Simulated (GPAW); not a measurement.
# How the form of the self-energy moves the gap of KBr (Fm-3m)

Aim: compare treatments of exchange, screening and correlation for the gap of KBr (Fm-3m).

Calculated with GPAW 26.7.0; PBE and many-body steps on it, plane waves.

## (1) The structure

Symmetry: Fm-3m, No. 225, cubic system. Conventional cell: a = 6.600 Å, b = 6.600 Å, c = 6.600 Å, α = 90.00°, β = 90.00°, γ = 90.00°. Nearest to K lie 6 Br at 3.30 Å. Nearest to Br lie 6 K at 3.30 Å. Farther neighbours and most contacts between anions are not listed.

Coordinates:

```cif
data_structure
_symmetry_space_group_name_H-M 'P 1'
_symmetry_Int_Tables_number 1
_cell_length_a 4.6669
_cell_length_b 4.6669
_cell_length_c 4.6669
_cell_angle_alpha 60.000
_cell_angle_beta 60.000
_cell_angle_gamma 60.000
_cell_volume 71.87
loop_
_atom_site_label
_atom_site_type_symbol
_atom_site_fract_x
_atom_site_fract_y
_atom_site_fract_z
_atom_site_occupancy
K1 K 0.00000 0.00000 0.00000 1
Br2 Br 0.50000 0.50000 0.50000 1
```

The cell and positions come from the Crystallography Open Database and are kept as given unless a step says otherwise.

## (2) Empty states on the mesh, 4×4×4 mesh, 387 bands

This step: GPAW 26.7.0; DFT, PBE, plane waves, PAW.

The sums over transitions need many empty states on a uniform mesh; this step solves for them.

run.py reads:

```python
import json
import numpy as np
from gpaw.mpi import world
from gpaw import GPAW

calc = GPAW('gs.gpw').fixed_density(kpts={'size': (4, 4, 4), 'gamma': True},
    parallel={'domain': 1, 'band': 1},
    txt='nscf.txt')
calc.diagonalize_full_hamiltonian(nbands=387)
calc.write('full.gpw', mode='all')
res = {}
kpts = calc.get_ibz_k_points()
res['kpts'] = kpts
res['eigenvalues'] = [calc.get_eigenvalues(kpt=k) for k in range(len(kpts))]
res['n_electrons'] = calc.get_number_of_electrons()

if world.rank == 0:
    with open('result.json', 'w') as f:
        json.dump(res, f, default=lambda x: x.tolist())
```

Run with:

```console
mpirun -n 4 gpaw python run.py
```

Numbers of over 12 decimals in the logs are rounded to 6 here.

Output:

```text
Diagonalizing LCAO Hamiltonian
Converting LCAO to pw mode
convergence criteria:
- Maximum integral of absolute [eigenst]ate change: 4e-08 eV^2 / valence electron
maximum number of iterations: 100

SCF iterations
|iter     |     time |      energy | eigst |  dens |
|iter:   1|  |             | +1.58 |       |
|iter:   2|  |             | +0.58 |       |
|iter:   3|  |             | -0.20 |       |
[...]
|iter:  32|  |             | -7.11 |       |
|iter:  33|  |             | -7.35 |       |
|iter:  34|  |             | -7.53c|       |
SCF steps: 34
  __  _  _
 | _ |_)|_||  |
 |__||  | ||/\| - 26.7.0

Input parameters:
  mode=PW(ecut=450.000000),
  convergence={'density': 1e-06, 'bands': -3},
  gpts=array([24, 24, 24]),
  kpts=MonkhorstPack(size=(4, 4, 4), gamma=True),
  maxiter=100,
  nbands=15,
  occupations=Occupations(name='fermi-dirac', width=0.001, fixmagmom=False),
  parallel={'domain': 1, 'band': 1},
  xc=XC(name='PBE')
Matrix size: 1587x1587
# Writing to full.gpw (mode='all')
  [... matrices ...]

timing:  # [seconds]
  Total: 3.121  # ━━━━━━━━━━━━━━━━━━━━━━━━━━━━━━━━━━━━━━━━━━━━━━━━━━━━━━━━━━━
```

It took 6.6 s on 4 MPI ranks of AMD EPYC 9R45, shared host; peak memory 1.5 GiB; 26 s of CPU time.

Numbers from this step:

* gap: 4.442 eV
* k of the valence top: 0, 0, 0
* k of the conduction bottom: 0, 0, 0
* least direct gap: 4.442 eV
* k points computed: 8
* lowest point of the top converged band, above the valence top: 169.8295 eV

On this mesh the gap is 4.442 eV.

## (3) G0W0, Godby-Needs plasmon pole

G0W0 replaces the xc potential by the self-energy, built once from these orbitals. Only a window of levels is corrected, while the sums run over the empty bands that the input names.

This step: G0W0 with a vertex from the rALDA kernel on PBE, plane waves, PAW.

run.py reads:

```python
import json
import numpy as np
from gpaw.mpi import world
from gpaw.response.g0w0 import G0W0

gw = G0W0('full.gpw',
    filename='gw',
    kpts=[0],
    bands=(6, 10),
    ecut=175,
    nbands=377,
    integrate_gamma='WS',
    ppa=True,
    xc='rALDA',
    fxc_mode=None,
    fxc_modes=['GWP', 'GWS', 'GWG'],
    do_GW_too=True)
gw.calculate()
res = {mode: {k: v for k, v in r.items() if k != 'sigma_eskwn'}
       for mode, r in gw.all_results.items()}

if world.rank == 0:
    with open('result.json', 'w') as f:
        json.dump(res, f, default=lambda x: x.tolist())
```

Run with:

```console
mpirun -n 4 gpaw python run.py
```

Output:

```text
Using integrator: PointIntegrator
FrequencyGridDescriptor(from 0.000+0.000j to 0.000+27.211j eV, 2 points)
Nonperiodic BCs:  [False False False]
Using integrator: PointIntegrator
FrequencyGridDescriptor(from 0.000+0.000j to 0.000+27.211j eV, 2 points)
Nonperiodic BCs:  [False False False]
  ___  _ _ _
 |   || | | |
 | | || | | |
 |__ ||_____|
 |___|

BZ k-points: Symmetries present (total): 48

  [... matrices ...]
64 k-points: 4 x 4 x 4 Monkhorst-Pack grid + [1/8,1/8,1/8]
8 k-points in the irreducible part of the Brillouin zone
       k-points in crystal coordinates                weights
   0:     0.00000000    0.00000000    0.00000000          1/64
   1:     0.25000000    0.25000000    0.00000000          6/64
   2:     0.25000000    0.25000000    0.25000000          8/64
   3:     0.50000000    0.25000000   -0.25000000          6/64
   4:     0.50000000    0.25000000    0.25000000         12/64
   5:     0.50000000    0.50000000    0.00000000          3/64
   6:     0.50000000    0.50000000    0.25000000         24/64
   7:     0.50000000    0.50000000    0.50000000          4/64

Distributing spins, k-points and bands (1 x 1 x 4) over 4 processes
Number of blocks: 1

Quasi particle states:
k-points (IBZ indices): [0]
Band range: (6, 10)
  [... matrices ...]
Computational parameters:
Plane wave cut-off: 175 eV
Number of bands: 377
Coulomb cutoff: None
Broadening: 0.1 eV

fxc modes: GW, GWG, GWP, GWS
Kernel: rALDA
Using Godby-Needs plasmon-pole approximation:
  Fitting energy: i*E0, E0 = 1.000 Hartree
Summing all q:

Calculating screened Coulomb potential
No Coulomb truncation
FrequencyGridDescriptor(from 0.000+0.000j to 0.000+27.211j eV, 2 points)
Removing empty qpoint cache files...

Calculating chi0 body with:
    Ground state adapter containing:
    Number of spins: 1
    Number of kpoints: 64
    Number of irreducible kpoints: 8
    Number of completely occupied states: 8
    Number of partially occupied states: 8
    Occupied states memory: 1.6875 M / cpu

    Linear response parametrization:
    q_c: [0.0, 0.0, 0.0]
    Number of frequency points: 2
    Planewave cutoff: 175.0
    Number of bands: 377
    Number of planewaves: 339
    Broadening (eta): 1e-06
    comm.size: 4
    kncomm.size: 4
    blockcomm.size: 1

    Memory estimate of potentially large arrays:
        chi0_wGG: 3.507111 M / cpu
Integrating chi0 body.

Symmetries of q_c:
    Direct symmetries (Uq -> q): 48
    Indirect symmetries (TUq -> q): 0
In total 48 allowed symmetries.

  [... matrices ...]
8 groups of equivalent kpoints. 87.5% reduction.

Integral kind: response function
Integrating chi0 head and wings.

Symmetries of q_c:
    Direct symmetries (Uq -> q): 48
    Indirect symmetries (TUq -> q): 0
In total 48 allowed symmetries.

  [... matrices ...]
8 groups of equivalent kpoints. 87.5% reduction.

Integral kind: response function wings
Calculating rALDA kernel at 175.0 eV cutoff
q point 0 complete
q point 1 complete
q point 2 complete
q point 3 complete
q point 4 complete
q point 5 complete
q point 6 complete
q point 7 complete

Calculating chi0 body with:
    Ground state adapter containing:
    Number of spins: 1
    Number of kpoints: 64
[... the further q-points ...]

Results:
f:      Occupation numbers
eps:     KS-eigenvalues [eV]
vxc:     KS vxc [eV]
exx:     Exact exchange [eV]
sigma:   Self-energies [eV]
dsigma:  Self-energy derivatives
Z:       Renormalization factors
qp:      QP-energies [eV]

k-point 0 (0): (0.000, 0.000, 0.000)                GWP
band       f     eps     vxc     exx   sigma  dsigma       Z      qp
                                                                  GWP
   6   1.000  -0.198 -15.562 -19.429   1.418  -0.230   0.813  -2.188
   7   1.000  -0.198 -15.562 -19.429   1.418  -0.230   0.813  -2.188
   8   0.000   4.244  -7.850  -4.294  -3.112  -0.160   0.862   4.626
   9   0.000   7.404  -8.823  -4.131  -3.331  -0.166   0.858   8.572
                                                                  GWS
   6   1.000  -0.198 -15.562 -19.429   1.891  -0.195   0.837  -1.851
   7   1.000  -0.198 -15.562 -19.429   1.891  -0.195   0.837  -1.851
[...]
GWG
[...]
GW
[...]
7   1.000  -0.198 -15.562 -19.429   1.399  -0.215   0.823  -2.229
   8   0.000   4.244  -7.850  -4.294  -2.926  -0.146   0.872   4.793
   9   0.000   7.404  -8.823  -4.131  -3.137  -0.152   0.868   8.754
```

The job ended after 8.3 min (4 MPI ranks; peak memory 6 GiB).

Numbers from this step:

```
gap with the vertex in the polarisability    : 6.815 eV
gap with the vertex in the self-energy       : 7.176 eV
gap with the vertex in both                  : 6.991 eV
G0W0 gap on the points computed              : 7.022 eV
least direct G0W0 gap on the computed points : 7.022 eV
Z at the valence top                         : 0.8233
Z at the conduction bottom                   : 0.8723
starting gap on the mesh                     : 4.442 eV
k of the valence top                         : 0, 0, 0
k of the conduction bottom                   : 0, 0, 0
```

The gap on the mesh goes from 4.44 eV to 7.02 eV, a correction of +2.58 eV.

## (4) G0W0 with rALDA vertex

run.py, as its differences from that of step 3:

```diff
@@ -9,4 +9,4 @@
     bands=(6, 10),
-    ecut=175,
-    nbands=377,
+    ecut=105,
+    nbands=175,
     integrate_gamma='WS',
@@ -14,5 +14,3 @@
     xc='rALDA',
-    fxc_mode=None,
-    fxc_modes=['GWP', 'GWS', 'GWG'],
-    do_GW_too=True)
+    fxc_mode='GWG')
 gw.calculate()
```

Run with:

```console
mpirun -n 4 gpaw python run.py
```

Output:

```text
Using integrator: PointIntegrator
FrequencyGridDescriptor(from 0.000+0.000j to 0.000+27.211j eV, 2 points)
Nonperiodic BCs:  [False False False]
Using integrator: PointIntegrator
FrequencyGridDescriptor(from 0.000+0.000j to 0.000+27.211j eV, 2 points)
Nonperiodic BCs:  [False False False]
  ___  _ _ _
 |   || | | |
 | | || | | |
 |__ ||_____|
 |___|

BZ k-points: Symmetries present (total): 48

  [... matrices ...]
64 k-points: 4 x 4 x 4 Monkhorst-Pack grid + [1/8,1/8,1/8]
8 k-points in the irreducible part of the Brillouin zone
       k-points in crystal coordinates                weights
   0:     0.00000000    0.00000000    0.00000000          1/64
   1:     0.25000000    0.25000000    0.00000000          6/64
   2:     0.25000000    0.25000000    0.25000000          8/64
[...]
6:     0.50000000    0.50000000    0.25000000         24/64
   7:     0.50000000    0.50000000    0.50000000          4/64

Distributing spins, k-points and bands (1 x 1 x 4) over 4 processes
Number of blocks: 1

Quasi particle states:
k-points (IBZ indices): [0]
Band range: (6, 10)
  [... matrices ...]
Computational parameters:
Plane wave cut-off: 105 eV
Number of bands: 175
Coulomb cutoff: None
Broadening: 0.1 eV

fxc modes: GWG
Kernel: rALDA
Using Godby-Needs plasmon-pole approximation:
  Fitting energy: i*E0, E0 = 1.000 Hartree
Summing all q:

Calculating screened Coulomb potential
No Coulomb truncation
FrequencyGridDescriptor(from 0.000+0.000j to 0.000+27.211j eV, 2 points)
Removing empty qpoint cache files...

Calculating chi0 body with:
    Ground state adapter containing:
    Number of spins: 1
    Number of kpoints: 64
    Number of irreducible kpoints: 8
    Number of completely occupied states: 8
    Number of partially occupied states: 8
    Occupied states memory: 1.6875 M / cpu

    Linear response parametrization:
    q_c: [0.0, 0.0, 0.0]
    Number of frequency points: 2
    Planewave cutoff: 105.0
    Number of bands: 175
    Number of planewaves: 169
    Broadening (eta): 1e-06
    comm.size: 4
    kncomm.size: 4
    blockcomm.size: 1

    Memory estimate of potentially large arrays:
        chi0_wGG: 0.871613 M / cpu
Integrating chi0 body.

Symmetries of q_c:
    Direct symmetries (Uq -> q): 48
    Indirect symmetries (TUq -> q): 0
In total 48 allowed symmetries.

  [... matrices ...]
8 groups of equivalent kpoints. 87.5% reduction.

Integral kind: response function
Integrating chi0 head and wings.

Symmetries of q_c:
    Direct symmetries (Uq -> q): 48
    Indirect symmetries (TUq -> q): 0
In total 48 allowed symmetries.

  [... matrices ...]
8 groups of equivalent kpoints. 87.5% reduction.

Integral kind: response function wings
Calculating rALDA kernel at 105.0 eV cutoff
q point 0 complete
q point 1 complete
q point 2 complete
[...]
q point 6 complete
q point 7 complete

Calculating chi0 body with:
    Ground state adapter containing:
    Number of spins: 1
    Number of kpoints: 64
[... the further q-points ...]

Results:
f:      Occupation numbers
eps:     KS-eigenvalues [eV]
vxc:     KS vxc [eV]
exx:     Exact exchange [eV]
sigma:   Self-energies [eV]
dsigma:  Self-energy derivatives
Z:       Renormalization factors
qp:      QP-energies [eV]

k-point 0 (0): (0.000, 0.000, 0.000)                GWG
band       f     eps     vxc     exx   sigma  dsigma       Z      qp
                                                                  GWG
   6   1.000  -0.198 -15.562 -19.429   2.045  -0.206   0.829  -1.708
   7   1.000  -0.198 -15.562 -19.429   2.045  -0.206   0.829  -1.708
   8   0.000   4.244  -7.850  -4.294  -2.431  -0.131   0.884   5.239
   9   0.000   7.404  -8.823  -4.131  -2.669  -0.141   0.877   9.178
```

The job ended after 74 s (4 MPI ranks; peak memory 3.1 GiB; 4.9 min of CPU time).

Numbers from this step:

```
quasiparticle gap on the points computed              : 6.947 eV
least direct quasiparticle gap on the computed points : 6.947 eV
Z at the valence top                                  : 0.8295
Z at the conduction bottom                            : 0.8844
starting gap on the mesh                              : 4.442 eV
k of the valence top                                  : 0, 0, 0
k of the conduction bottom                            : 0, 0, 0
```

Against G0W0 in GPAW (4×4×4 mesh, 377 bands, screening to 175 eV, Godby-Needs plasmon pole), the gap moves by −0.075 eV.

## (5) The runs together

Times are wall times on 4 MPI ranks of AMD EPYC 9R45, shared host, good to a factor of about two.

| run | mesh | bands | screening cutoff (eV) | DFT gap (eV) | gap on the mesh (eV) | direct (eV) | time |
| --- | --- | --- | --- | --- | --- | --- | --- |
| G0W0, Godby-Needs plasmon pole | 4×4×4 | 377 | 175 | 4.442 | 7.022 | 7.022 | 8.3 min |
| G0W0 with rALDA vertex | 4×4×4 | 175 | 105 | 4.442 | 6.947 | 6.947 | 74 s |

## (6) Outcome

```
G0W0, Godby-Needs plasmon pole : 7.022 eV
G0W0 with rALDA vertex         : 6.947 eV
known limits                   : not at the basis limit; no spin-orbit coupling
```

In words: G0W0 with rALDA vertex: −0.075 eV against G0W0, Godby-Needs plasmon pole, at other bands or cutoff, so not like for like. With the rALDA kernel as a vertex the gap is 6.81 eV (in the polarisability), 7.18 eV (in the self-energy) and 6.99 eV (in both), against 7.02 eV without. Bands and cutoff are finite, so the gap is not at the basis limit. The miss can reach some tenths of an eV and take either sign; the mesh is an error of its own. These stock PAW sets were not made for GW; the filled d or f shell of Br lies in the frozen core, which bears on start and correction. In the G0W0 runs levels were corrected at 1 k point alone, so a gap called «on the mesh» is the least over those, and an edge elsewhere would be missed. The many-body steps are scalar-relativistic: spin-orbit coupling is not in them.

[Paths, hosts, dates, memory and timing lines, banners, echoed tables and standing remarks are left out of the program output.]

[Logs are printed without paths, hosts, clocks, repeated set-up lines and the standing remarks that a program may print on its own settings, such as how far it seeks lower states.]

[Runs of the session that timed out or met a known fault of the program may be left out.]

[Hosts, paths, dates, database ids (printed as entryN), source tags and the programs' standing remarks are cut or masked in the printed files.]
